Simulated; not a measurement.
# H_F in KAsF6 (R-3), charge −1

How does the lattice of KAsF6 (R-3) respond to H_F at charge −1, and which states lie at the filling edge? The model is a cell of 64 host atoms with 1 F taken out and 1 H put in.

Method: plane-wave PAW DFT, PBEsol; relaxation and single points of a defect supercell at fixed charge in a uniform background.

### 1. Set-up

The cell holds 64 atoms: 8 K, 8 As, 47 F and 1 H. Cell: a = 9.871 Å, b = 9.871 Å, c = 9.871 Å, α = 98.2°, β = 98.2°, γ = 98.2°. It derives from KAsF6 (space group R-3). Nearest the centre at fractional (0.388, 0.361, 0.538): H14 at 0.00 Å, As58 at 1.75 Å, F23 at 2.46 Å, F37 at 2.46 Å, F32 at 2.50 Å, F43 at 2.50 Å, K9 at 2.91 Å, F11 at 2.93 Å. The cell carries charge −1.

Structure file:

```xyz
64
Lattice="7.4595 4.3068 4.8216 -7.4595 4.3068 4.8216 0.0000 -8.6135 4.8216" Properties=species:S:1:pos:R:3 pbc="T T T"
K     0.0000    0.0000    3.6162
As    0.0000    0.0000    0.0000
F    -2.4125    1.6239    3.4377
F    -0.2001   -2.9012    3.4377
F    -2.6126   -1.2774    3.7947
F     0.2001    2.9012    3.7947
F     2.4125   -1.6239    3.7947
F     2.6126    1.2774    3.4377
K     0.0000   -4.3068    6.0271
As    0.0000   -4.3068    2.4108
F    -2.4125   -2.6829    5.8485
F    -0.2001   -7.2080    5.8485
F    -2.6126   -5.5841    6.2056
H     0.2001   -1.4055    6.2056
F     2.4125   -5.9306    6.2056
F     2.6126   -3.0294    5.8485
K    -3.7298    2.1534    6.0271
As   -3.7298    2.1534    2.4108
F    -6.1423    3.7773    5.8485
F    -3.9298   -0.7478    5.8485
F    -6.3423    0.8760    6.2056
F    -3.5297    5.0546    6.2056
F    -1.3173    0.5295    6.2056
F    -1.1172    3.4307    5.8485
K    -3.7298   -2.1534    8.4379
As   -3.7298   -2.1534    4.8216
F    -6.1423   -0.5295    8.2594
F    -3.9298   -5.0546    8.2594
F    -6.3423   -3.4307    8.6164
F    -3.5297    0.7478    8.6164
F    -1.3173   -3.7773    8.6164
F    -1.1172   -0.8760    8.2594
K     3.7298    2.1534    6.0271
As    3.7298    2.1534    2.4108
F     1.3173    3.7773    5.8485
F     3.5297   -0.7478    5.8485
F     1.1172    0.8760    6.2056
F     3.9298    5.0546    6.2056
F     6.1423    0.5295    6.2056
F     6.3423    3.4307    5.8485
K     3.7298   -2.1534    8.4379
As    3.7298   -2.1534    4.8216
F     1.3173   -0.5295    8.2594
F     3.5297   -5.0546    8.2594
F     1.1172   -3.4307    8.6164
F     3.9298    0.7478    8.6164
F     6.1423   -3.7773    8.6164
F     6.3423   -0.8760    8.2594
K     0.0000    4.3068    8.4379
As    0.0000    4.3068    4.8216
F    -2.4125    5.9306    8.2594
F    -0.2001    1.4055    8.2594
F    -2.6126    3.0294    8.6164
F     0.2001    7.2080    8.6164
F     2.4125    2.6829    8.6164
F     2.6126    5.5841    8.2594
K     0.0000    0.0000   10.8487
As    0.0000    0.0000    7.2325
F    -2.4125    1.6239   10.6702
F    -0.2001   -2.9012   10.6702
F    -2.6126   -1.2774   11.0272
F     0.2001    2.9012   11.0272
F     2.4125   -1.6239   11.0272
F     2.6126    1.2774   10.6702
```

Known beforehand: the electronic dielectric constant, (1.98, 1.98, 2.03), and the static one, (8.00, 8.00, 5.61), from a response run on this crystal (DFPT, PBEsol) at that run's own cell.

The cell's shortest repeat is 9.9 Å.

The total moment is held at 1 μB.

### 2. Geometry, PBEsol

Each atom starts 0.05 Å or so off its site in a random direction. Forces are taken at one point at (¼, ¼, ¼). The cell holds 1 electron more than the neutral one, with a uniform background that keeps it neutral on the whole. The electron count is odd, so at least one spin is unpaired; this run locks the moment at 1 μB.

qm1_M1.relax/input.yaml reads:

```yaml
crystal:
  lattice:
    - [3.72977323, 2.15338558, 2.41082324]
    - [-3.72977323, 2.15338558, 2.41082324]
    - [0.0, -4.30677116, 2.41082324]
  atoms:
    - { symbol: K, position: [0.5, 0.5, 0.5] }
    - { symbol: As, position: [0.0, 0.0, 0.0] }
    - { symbol: F, position: [0.27758829, 0.92441315, 0.22395147] }
    - { symbol: F, position: [0.22395147, 0.27758829, 0.92441315] }
    - { symbol: F, position: [0.07558685, 0.77604853, 0.72241171] }
    - { symbol: F, position: [0.77604853, 0.72241171, 0.07558685] }
    - { symbol: F, position: [0.72241171, 0.07558685, 0.77604853] }
    - { symbol: F, position: [0.92441315, 0.22395147, 0.27758829] }
  supercell: [2, 2, 2]
  defects: [{ substitution: { at: 13, symbol: H } }]
total_charge: -1
basis:
  ecutwfc: 420
  xc_grid: 2
hamiltonian:
  xc: pbesol
kpoints:
  mp_grid: { grid: [1, 1, 1], shift: [0.25, 0.25, 0.25] }
magnetization:
  spin_polarized: true
  initial_magnetization: 1
  spin_locking: { lock_magnetization: hard }
scf:
  occupations: { method: fixed }
  max_iter: 100
output:
  forces: true
  charged_corrections: { epsilon: [1.98, 1.98, 2.03], static_epsilon: [8.0, 8.0, 5.61] }
relax:
  f_tol: 0.02
  max_steps: 80
  random_displacement: { amplitude: 0.05, seed: 3879 }
checkpoint:
  write: "../qm1_M1.relax.run"
  compress: false
  write_wavefunctions: true
  write_every: 100000
```

Started as:

```
dft run input.yaml --threads 4 --pin off --max-ram 7536MiB --backend cpu --events-out ev --progress --plain --runs-dir out
```

Numbers of over 12 decimals in the logs are rounded to 6 here.

The log of the run:

```text
[... repeated set-up lines and file paths are left out, and long positions are rounded to six places ...]
Engine: dft, aarch64-unknown-linux-gnu
Pseudopotentials: kind: paw
Pseudopotential: K, paw, valence charge 9, recommended cutoff 420 eV (normal), K.paw
Pseudopotential: As, paw, valence charge 15, recommended cutoff 420 eV (normal), As.paw
Pseudopotential: F, paw, valence charge 7, recommended cutoff 420 eV (normal), F.paw
Pseudopotential: H, paw, valence charge 1, recommended cutoff 420 eV (normal), H.paw
Functional definition: PBEsol
  exchange = pbesol_x
  correlation = pbesol_c
Crystal: 64 atoms, lattice volume = 929.417 Å³
Basis set: ecut = 420 eV, 18215 PW (Γ), exchange–correlation on 144×144×144 points (8 copies of the dense FFT grid, shifted against one another)
Bands: 326, of which v1, the nominal top of the filled ones, is band 262 counted from 1 (261 counted from 0)
Symmetry: 1 space group operations
k-points: 1
Non-local potential: K, projectors of the file, l = 0: 3, l = 1: 2, l = 2: 2
Non-local potential: As, projectors of the file, l = 0: 2, l = 1: 2, l = 2: 3, l = 3: 1
Non-local potential: F, projectors of the file, l = 0: 2, l = 1: 2, l = 2: 1
Non-local potential: H, projectors of the file, l = 0: 2, l = 1: 1
PAW form: soft (Blöchl's): semilocal exchange-correlation on the pseudo side does not see the compensation charge
PAW frozen core: K, regenerated for the run's functional, and the local potential with it (the file was generated under x = pbe(κ = 0.804, μ = 0.219515), c = pbe(β = 0.066725))
PAW frozen core: As, regenerated for the run's functional, and the local potential with it (the file was generated under x = pbe(κ = 0.804, μ = 0.219515), c = pbe(β = 0.066725))
PAW frozen core: F, regenerated for the run's functional, and the local potential with it (the file was generated under x = pbe(κ = 0.804, μ = 0.219515), c = pbe(β = 0.066725))
PAW one-centre angular grid: K, 110 points (default); XC on 64 Gauss nodes
PAW one-centre angular grid: As, 590 points (default); XC on 64 Gauss nodes
PAW one-centre angular grid: F, 110 points (default); XC on 64 Gauss nodes
PAW one-centre angular grid: H, 110 points (default); XC on 64 Gauss nodes
Initial density: superposition of atomic densities (chi_scale 0.1, normalization cell, long waves kept (reshape's long-wave potential 0.28 eV rms))
Starting moments: Σ|m| = 1 μB on 64 of 64 sites
Initial wavefunctions: pseudopotential atomic-orbital guess
Functional: x = pbesol(κ = 0.804, μ = 0.123457), c = pbesol(β = 0.046)
SCF iter   1: F=—  HF=-88316.122742 eV  |F-HF|=—  |Δ(HF+E_count)|=         —  Δρ=4.84e-2 (↑4.84e-2 ↓4.84e-2)  dr2=7.36e1  dr2_m=1.73e-1  M=1.000 μB ∫|m|=1.094 μB  β_m=0.30  ethr=3.10e-3  ⟨swp⟩=4.0  Hψ=2364  notcnv=0  defer=124
preconditioner: auto → Resta (q_TF=auto, 2.479 Å⁻¹)  ε∞=3.4  [insulator: Δε(μ)=1.794 eV  Ē_g=16.185 eV  n_scr=230 (ndim 8)  ℏωp=25.2 eV  f_vac=0.117  ε∞_Penn≈3.4]
spin=Collinear: Resta preconditioning applied to the charge; magnetization (m = ρ↑ − ρ↓) channel mixes plain (no charge-response kernel on spin).
SCF iter   2: F=—  HF=-88297.942670 eV  |F-HF|=—  |Δ(HF+E_count)|=    1.82e1  Δρ=2.82e-2 (↑2.81e-2 ↓2.82e-2)  dr2=3.02e1  dr2_m=8.28e-2  M=1.000 μB ∫|m|=1.080 μB  β_m=0.51  ethr=3.10e-3  ⟨swp⟩=3.0  Hψ=1239  notcnv=0  defer=124
SCF iter   3: F=—  HF=-88285.581083 eV  |F-HF|=—  |Δ(HF+E_count)|=    1.24e1  Δρ=1.27e-2 (↑1.27e-2 ↓8.61e-3)  dr2=4.89e0  dr2_m=2.24e-1  M=1.000 μB ∫|m|=1.118 μB  β_m=0.57  ethr=3.10e-3  ⟨swp⟩=2.5  Hψ=1159  notcnv=0  defer=125
SCF iter   4: F=—  HF=-88284.120573 eV  |F-HF|=—  |Δ(HF+E_count)|=    1.46e0  Δρ=7.60e-3 (↑7.60e-3 ↓4.27e-3)  dr2=1.64e0  dr2_m=8.32e-2  M=1.000 μB ∫|m|=1.094 μB  β_m=0.62  ethr=9.35e-4  ⟨swp⟩=2.0  Hψ=1107  notcnv=0  defer=118
SCF iter   5: F=—  HF=-88283.727554 eV  |F-HF|=—  |Δ(HF+E_count)|=   3.93e-1  Δρ=4.87e-3 (↑4.87e-3 ↓2.29e-3)  dr2=6.02e-1  dr2_m=2.98e-2  M=1.000 μB ∫|m|=1.079 μB  β_m=0.61  ethr=3.14e-4  ⟨swp⟩=2.5  Hψ=1113  notcnv=0  defer=125
SCF iter   6: F=—  HF=-88283.650692 eV  |F-HF|=—  |Δ(HF+E_count)|=   7.69e-2  Δρ=3.76e-3 (↑3.76e-3 ↓1.06e-3)  dr2=3.10e-1  dr2_m=3.09e-2  M=1.000 μB ∫|m|=1.076 μB  β_m=0.80  ethr=1.15e-4  ⟨swp⟩=2.5  Hψ=1108  notcnv=0  defer=125
SCF iter   7: F=—  HF=-88283.647744 eV  |F-HF|=—  |Δ(HF+E_count)|=   2.95e-3  Δρ=2.44e-3 (↑2.44e-3 ↓1.00e-3)  dr2=1.44e-1  dr2_m=1.11e-2  M=1.000 μB ∫|m|=1.075 μB  β_m=0.66  ethr=5.93e-5  ⟨swp⟩=2.5  Hψ=905  notcnv=0  defer=125
SCF iter   8: F=—  HF=-88283.631435 eV  |F-HF|=—  |Δ(HF+E_count)|=   1.63e-2  Δρ=1.24e-3 (↑1.24e-3 ↓4.73e-4)  dr2=3.87e-2  dr2_m=3.62e-3  M=1.000 μB ∫|m|=1.071 μB  β_m=0.68  ethr=2.75e-5  ⟨swp⟩=2.0  Hψ=767  notcnv=0  defer=125
SCF iter   9: F=—  HF=-88283.628950 eV  |F-HF|=—  |Δ(HF+E_count)|=   2.48e-3  Δρ=7.48e-4 (↑7.48e-4 ↓1.63e-4)  dr2=1.43e-2  dr2_m=1.14e-3  M=1.000 μB ∫|m|=1.070 μB  β_m=0.66  ethr=7.39e-6  ⟨swp⟩=2.0  Hψ=969  notcnv=0  defer=125
SCF iter  10: F=—  HF=-88283.627985 eV  |F-HF|=—  |Δ(HF+E_count)|=   9.65e-4  Δρ=2.50e-4 (↑2.50e-4 ↓9.11e-5)  dr2=1.37e-3  dr2_m=1.17e-4  M=1.000 μB ∫|m|=1.069 μB  β_m=0.63  ethr=2.74e-6  ⟨swp⟩=2.0  Hψ=545  notcnv=0  defer=120
SCF iter  11: F=—  HF=-88283.628662 eV  |F-HF|=—  |Δ(HF+E_count)|=   6.77e-4  Δρ=6.19e-5 (↑6.19e-5 ↓4.06e-5)  dr2=8.27e-5  dr2_m=3.32e-6  M=1.000 μB ∫|m|=1.069 μB  β_m=0.64  ethr=2.62e-7  ⟨swp⟩=2.0  Hψ=780  notcnv=0  defer=114
SCF iter  12: F=—  HF=-88283.628689 eV  |F-HF|=—  |Δ(HF+E_count)|=   2.68e-5  Δρ=4.31e-5 (↑4.31e-5 ↓1.69e-5)  dr2=3.17e-5  dr2_m=3.25e-6  M=1.000 μB ∫|m|=1.069 μB  β_m=0.67  ethr=1.58e-8  ⟨swp⟩=2.0  Hψ=951  notcnv=0  defer=114
SCF iter  13: F=—  HF=-88283.628693 eV  |F-HF|=—  |Δ(HF+E_count)|=   3.79e-6  Δρ=1.42e-5 (↑1.42e-5 ↓9.98e-6)  dr2=5.24e-6  dr2_m=2.13e-7  M=1.000 μB ∫|m|=1.069 μB  β_m=0.61  ethr=1.91e-9  ⟨swp⟩=2.0  Hψ=2057  notcnv=0
SCF iter  14: F=-88283.628694 eV  HF=-88283.628694 eV  |F-HF|=1.46e-7  |Δ(HF+E_count)|=   9.52e-7  Δρ=4.27e-6 (↑4.27e-6 ↓3.43e-6)  dr2=6.58e-7  dr2_m=1.31e-8  M=1.000 μB ∫|m|=1.069 μB  ethr=1.00e-9  ⟨swp⟩=3.0  Hψ=1680  notcnv=0
SCF 1 converged in 14 iterations: F = -88283.628694 eV  dr2 = 6.58e-7
  greatest PAW one-centre occupation: 1.000 electrons in one spin orbital (limit 2), on the As atom at site 33 (counted from 0), in its partial waves of l = 2
relax step   1: F+E_penalty+E_count = -88283.62869371 eV  Δ(F+E_penalty+E_count) = +0.000e0 eV  max|allowed force component| = 3.873e0 eV/Å  Δτ_max = 0.0000 Å  (14 SCF iters, dr2 threshold 1.00e-5 eV, accepted)
[... the SCF cycles and remarks between the steps are left out from here to the last step ...]
[...]
relax step   7: F+E_penalty+E_count = -88286.02659371 eV  Δ(F+E_penalty+E_count) = -1.349e-1 eV  max|allowed force component| = 5.780e-1 eV/Å  Δτ_max = 0.0763 Å  (7 SCF iters, dr2 threshold 1.00e-4 eV, accepted)
relax step   8: F+E_penalty+E_count = -88285.82203860 eV  Δ(F+E_penalty+E_count) = +2.046e-1 eV  max|allowed force component| = 1.165e0 eV/Å  Δτ_max = 0.1182 Å  (7 SCF iters, dr2 threshold 1.00e-4 eV, rejected (line search))
relax step   9: F+E_penalty+E_count = -88286.12744571 eV  Δ(F+E_penalty+E_count) = -1.009e-1 eV  max|allowed force component| = 2.279e-1 eV/Å  Δτ_max = 0.0574 Å  (10 SCF iters, accepted)
relax step  10: F+E_penalty+E_count = -88286.10453726 eV  Δ(F+E_penalty+E_count) = +2.291e-2 eV  max|allowed force component| = 3.712e-1 eV/Å  Δτ_max = 0.1000 Å  (7 SCF iters, dr2 threshold 8.08e-6 eV, rejected (line search))
relax step  11: F+E_penalty+E_count = -88286.15502911 eV  Δ(F+E_penalty+E_count) = -2.758e-2 eV  max|allowed force component| = 5.002e-2 eV/Å  Δτ_max = 0.0441 Å  (9 SCF iters, accepted)
SCF iter   1: F=—  HF=-88286.156947 eV  |F-HF|=—  |Δ(HF+E_count)|=         —  Δρ=8.41e-4 (↑8.15e-4 ↓8.41e-4)  dr2=6.55e-3  dr2_m=7.13e-5  M=1.000 μB ∫|m|=1.100 μB  β_m=0.30  ethr=1.26e-5  ⟨swp⟩=5.0  Hψ=1336  notcnv=0  defer=125
SCF iter   2: F=—  HF=-88286.155943 eV  |F-HF|=—  |Δ(HF+E_count)|=   1.00e-3  Δρ=5.71e-4 (↑5.53e-4 ↓5.71e-4)  dr2=2.82e-3  dr2_m=3.71e-5  M=1.000 μB ∫|m|=1.100 μB  β_m=0.58  ethr=1.25e-6  ⟨swp⟩=1.0  Hψ=700  notcnv=0  defer=125
SCF iter   3: F=—  HF=-88286.155418 eV  |F-HF|=—  |Δ(HF+E_count)|=   5.25e-4  Δρ=6.86e-5 (↑6.62e-5 ↓6.86e-5)  dr2=5.95e-5  dr2_m=8.69e-7  M=1.000 μB ∫|m|=1.100 μB  β_m=0.62  ethr=5.38e-7  ⟨swp⟩=2.0  Hψ=1057  notcnv=0  defer=116
SCF iter   4: F=—  HF=-88286.156118 eV  |F-HF|=—  |Δ(HF+E_count)|=   7.00e-4  Δρ=2.44e-5 (↑2.33e-5 ↓2.44e-5)  dr2=1.29e-5  dr2_m=9.87e-8  M=1.000 μB ∫|m|=1.100 μB  β_m=0.66  ethr=1.14e-8  ⟨swp⟩=2.0  Hψ=1059  notcnv=0  defer=114
SCF iter   5: F=—  HF=-88286.156119 eV  |F-HF|=—  |Δ(HF+E_count)|=   1.06e-6  Δρ=7.02e-6 (↑6.77e-6 ↓7.02e-6)  dr2=1.44e-6  dr2_m=2.43e-9  M=1.000 μB ∫|m|=1.100 μB  β_m=0.72  ethr=2.46e-9  ⟨swp⟩=2.0  Hψ=955  notcnv=0  defer=114
SCF iter   6: F=—  HF=-88286.156119 eV  |F-HF|=—  |Δ(HF+E_count)|=   2.51e-7  Δρ=3.92e-6 (↑3.42e-6 ↓3.92e-6)  dr2=3.54e-7  dr2_m=2.18e-9  M=1.000 μB ∫|m|=1.100 μB  β_m=0.67  ethr=2.75e-10  ⟨swp⟩=2.0  Hψ=1017  notcnv=0  defer=114
SCF iter   7: F=-88286.156119 eV  HF=-88286.156119 eV  |F-HF|=2.10e-8  |Δ(HF+E_count)|=   1.84e-8  Δρ=1.22e-6 (↑1.20e-6 ↓1.22e-6)  dr2=4.53e-8  dr2_m=8.60e-11  M=1.000 μB ∫|m|=1.100 μB  ethr=1.91e-11  ⟨swp⟩=3.0  Hψ=1706  notcnv=0
SCF 12 converged in 7 iterations: F = -88286.156119 eV  dr2 = 4.53e-8
relax step  12: F+E_penalty+E_count = -88286.15611932 eV  Δ(F+E_penalty+E_count) = -1.090e-3 eV  max|allowed force component| = 1.943e-2 eV/Å  Δτ_max = 0.0107 Å  (7 SCF iters, accepted)
NSCF: frozen V_eff on 1 k-points
the band table was solved once a step of the walk had ended and its energy, with any forces and stress, was formed, with the checks that follow a solve (2723 applications of the Hamiltonian). They found nothing against the state; [...]
SCF converged after 7 iterations
Stability checked in part: among states of this total moment the steps that led to this state did not find it unstable. No probe was made; neither looks for a lower state of another moment (fixed_total_moment; see scf.lower_state_search)
Magnetization: 1.0000 μB (262.0000 up, 261.0000 down)
Absolute magnetization: 1.0599 μB (∫|ρ↑−ρ↓|, with the PAW one-centre terms)
Spin contamination: 0.0005 ħ² per cell (⟨S²⟩ above its minimum at these occupations)
Per-site moments (μB) at R_I (Å): [(0.00100215, 1.069357), (6.252336375438121e-5, 0.721127), (0.000170213, 0.722456), [... 61 left out ...]
Free energy (F): -88286.156119 eV
Harris-Foulkes:  -88286.156119 eV  (|F-HF|=2.10e-8)
Internal energy: -88286.156119 eV  (E = F + TS)
E sigma→0 (E₀):  -88286.156119 eV
Fermi energy:    4.825822 (↑ 4.825822, ↓ 1.246343) eV
--- Per-component energies (eV) ---
  E_band       = -5914.456568
  E_kinetic    = 12562.414534
  E_local      = -58164.976891  (includes V_loc(G=0)·N_el)
  E_nonlocal   = -1705.633628
  E_hartree    = 24843.008448
  E_xc         = -5382.606634
  E_vxc        = -6698.900926  (∫ρ·V_xc dr)
  E_paw        = -29609.778805  (= ΣΔE_a)
  E_vpaw       = -1593.472505  (= ΣTr[D̂ρ^β])
  E_aug_tail   = 0.094026  (compensation charges beyond the density's cutoff)
  E_ewald      = -30839.266484
  E_core_change = 10.589315  (= ΣΔE_core)
  E_smearing   = -0.000000  (= −TS)
  E_closure    = 0.000000  (closes the sum)
  E_deformation_potential = -10.935691  (in the stress; not in F)
  Σ components = -88286.156119   (vs F -88286.156119, Δ=0.00e0)
--- Forces (eV/Å), atoms counted from 1 ---
  atom   1  K      0.00109686    -0.00044401    -0.00156745
  atom   2  As    -0.01092039     0.00255725    -0.00542415
  [... 6 atoms left out ...]
  atom   9  K      0.00281820    -0.00062414     0.00160646
  [... 1 atom left out ...]
  atom  11  F      0.00022641    -0.00005713    -0.00328305
  [... 2 atoms left out ...]
  atom  14  H      0.00211888     0.00063235     0.00391011
  [... 1 atom left out ...]
  atom  16  F      0.00326406     0.00098412    -0.00162750
  [... 6 atoms left out ...]
  atom  23  F      0.00452365     0.00020638     0.00458580
  [... 8 atoms left out ...]
  atom  32  F      0.00020280     0.00075751    -0.00087168
  [... 4 atoms left out ...]
  atom  37  F      0.00155166     0.00133217     0.00205849
  [... 5 atoms left out ...]
  atom  43  F      0.00184809     0.00279883     0.00199888
  [... 14 atoms left out ...]
  atom  58  As    -0.00915425    -0.00081320    -0.01075731
  [... 6 atoms left out ...]
  max |Σ_I F_I| component: 3.17e-5 eV/Å
--- Charged-cell corrections in eV (Makov–Payne, q = -1.000 e, ε = [8.000, 8.000, 5.610]) ---
  F (periodic)     = -88286.156119  (uncorrected; the corrections below are reported, never added to it)
  E_corr1          = +0.294588  (monopole, q²α_M/2ε̄L, of the cell on which ε is isotropic)
  F Makov-Payne    = -88285.861532  (F + E_corr1; no measured alignment; for a localised charge, not one spread in a band: unchecked)
  no potential alignment in this run, which stands beside a crystal: run the host's input off dft write-host-input, and read the two finished runs by dft place-levels (neither reads a slab, a wire or a sheet, whose cell leaves a vacuum)
--- Band table (eV) ---
  k-point 0 ↑: bands = ["-34.8244", "-34.8218", "-34.7993", "-34.7961", [... 318 left out ...] "13.2567", "13.3002", "13.3204", "13.3298"]
  k-point 0 ↓: bands = ["-34.8243", "-34.8218", "-34.7992", "-34.7960", [... 318 left out ...] "13.2614", "13.3057", "13.3279", "13.3416"]
--- Relaxed structure (12 steps of the walk, 10 accepted, 0 SCFs on fresh bases) ---
  F+E_penalty+E_count = -88286.15611932 eV   max|allowed force component| = 1.943e-2 eV/Å
  atoms:
    - { symbol: K, position: [0.259924, 0.260067, 0.228276] }
    - { symbol: As, position: [-0.003785, -0.001626, 0.007887] }
    [... 6 atoms left out ...]
    - { symbol: K, position: [0.244626, 0.249867, 0.771603] }
    [... 1 atom left out ...]
    - { symbol: F, position: [0.151890, 0.448171, 0.598768] }
    [... 2 atoms left out ...]
    - { symbol: H, position: [0.421463, 0.393405, 0.570192] }
    [... 1 atom left out ...]
    - { symbol: F, position: [0.452681, 0.130270, 0.626446] }
    [... 6 atoms left out ...]
    - { symbol: F, position: [0.351921, 0.523871, 0.393756] }
    [... 8 atoms left out ...]
    - { symbol: F, position: [0.479305, 0.638943, 0.634040] }
    [... 4 atoms left out ...]
    - { symbol: F, position: [0.531166, 0.373183, 0.369551] }
    [... 5 atoms left out ...]
    - { symbol: F, position: [0.661973, 0.484904, 0.610307] }
    [... 14 atoms left out ...]
    - { symbol: As, position: [0.503178, 0.500887, 0.505851] }
    [... 6 atoms left out ...]
```

It took 5.6 min on 4 threads of Arm Neoverse V2, shared host; peak memory 3.3 GiB; 22 min of CPU time.

The steps of the relaxation:

| step | energy less that of the first step (eV) | largest force component (eV/Å) |
| --- | --- | --- |
| 1 | 0.0000 | 3.8729 |
| 2 | -1.4633 | 2.1599 |
| 3 | -2.0147 | 0.8069 |
| 4 | -2.0950 | 0.2872 |
| 5 | -2.1751 | 0.3390 |
| 6 | -2.2630 | 0.5888 |
| 7 | -2.3979 | 0.5780 |
| 8 | -2.1933 | 1.1652 |
| 9 | -2.4988 | 0.2279 |
| 10 | -2.4758 | 0.3712 |
| 11 | -2.5263 | 0.0500 |
| 12 | -2.5274 | 0.0194 |

Relaxation steps 8, 10 were tried and not accepted.

The atoms that moved most (Å, from the sites as typed, ahead of the random displacement, the mean shift of all atoms taken out):

| atom | dx | dy | dz | length |
| --- | --- | --- | --- | --- |
| H14 | 0.014 | 0.004 | 0.475 | 0.475 |
| F32 | -0.069 | 0.231 | 0.192 | 0.308 |
| F43 | 0.008 | 0.213 | 0.216 | 0.303 |
| K1 | 0.004 | 0.274 | -0.006 | 0.274 |
| F52 | 0.003 | 0.130 | -0.225 | 0.260 |
| F45 | 0.060 | 0.152 | -0.201 | 0.259 |
| F16 | -0.203 | 0.145 | -0.015 | 0.249 |
| F11 | 0.207 | 0.110 | -0.066 | 0.244 |

The largest force component ends at 0.0194 eV/Å, within the tolerance of 0.02 eV/Å. The energy fell by 2.53 eV, counted from the randomly displaced start.

Neighbours of H14 at the end:

| atom | distance (Å) |
| --- | --- |
| As58 | 1.508 |
| F43 | 2.373 |
| F32 | 2.381 |
| F37 | 2.386 |
| F23 | 2.390 |
| F45 | 2.731 |
| F16 | 2.782 |
| F11 | 2.834 |

(Part 1 of 2 ends here.)

[Logs are printed without paths, hosts, clocks, repeated set-up lines and the standing remarks that a program may print on its own settings, such as how far it seeks lower states.]

[Hosts, paths, dates, database ids (printed as entryN), source tags and the programs' standing remarks are cut or masked in the printed files.]

[A defect's name tells the site on which it was built; relaxed atoms can leave that site.]

[For some hosts the program warned that the k-mesh of the response run may be too coarse for force constants and the static dielectric constant; such warnings are not shown here.]
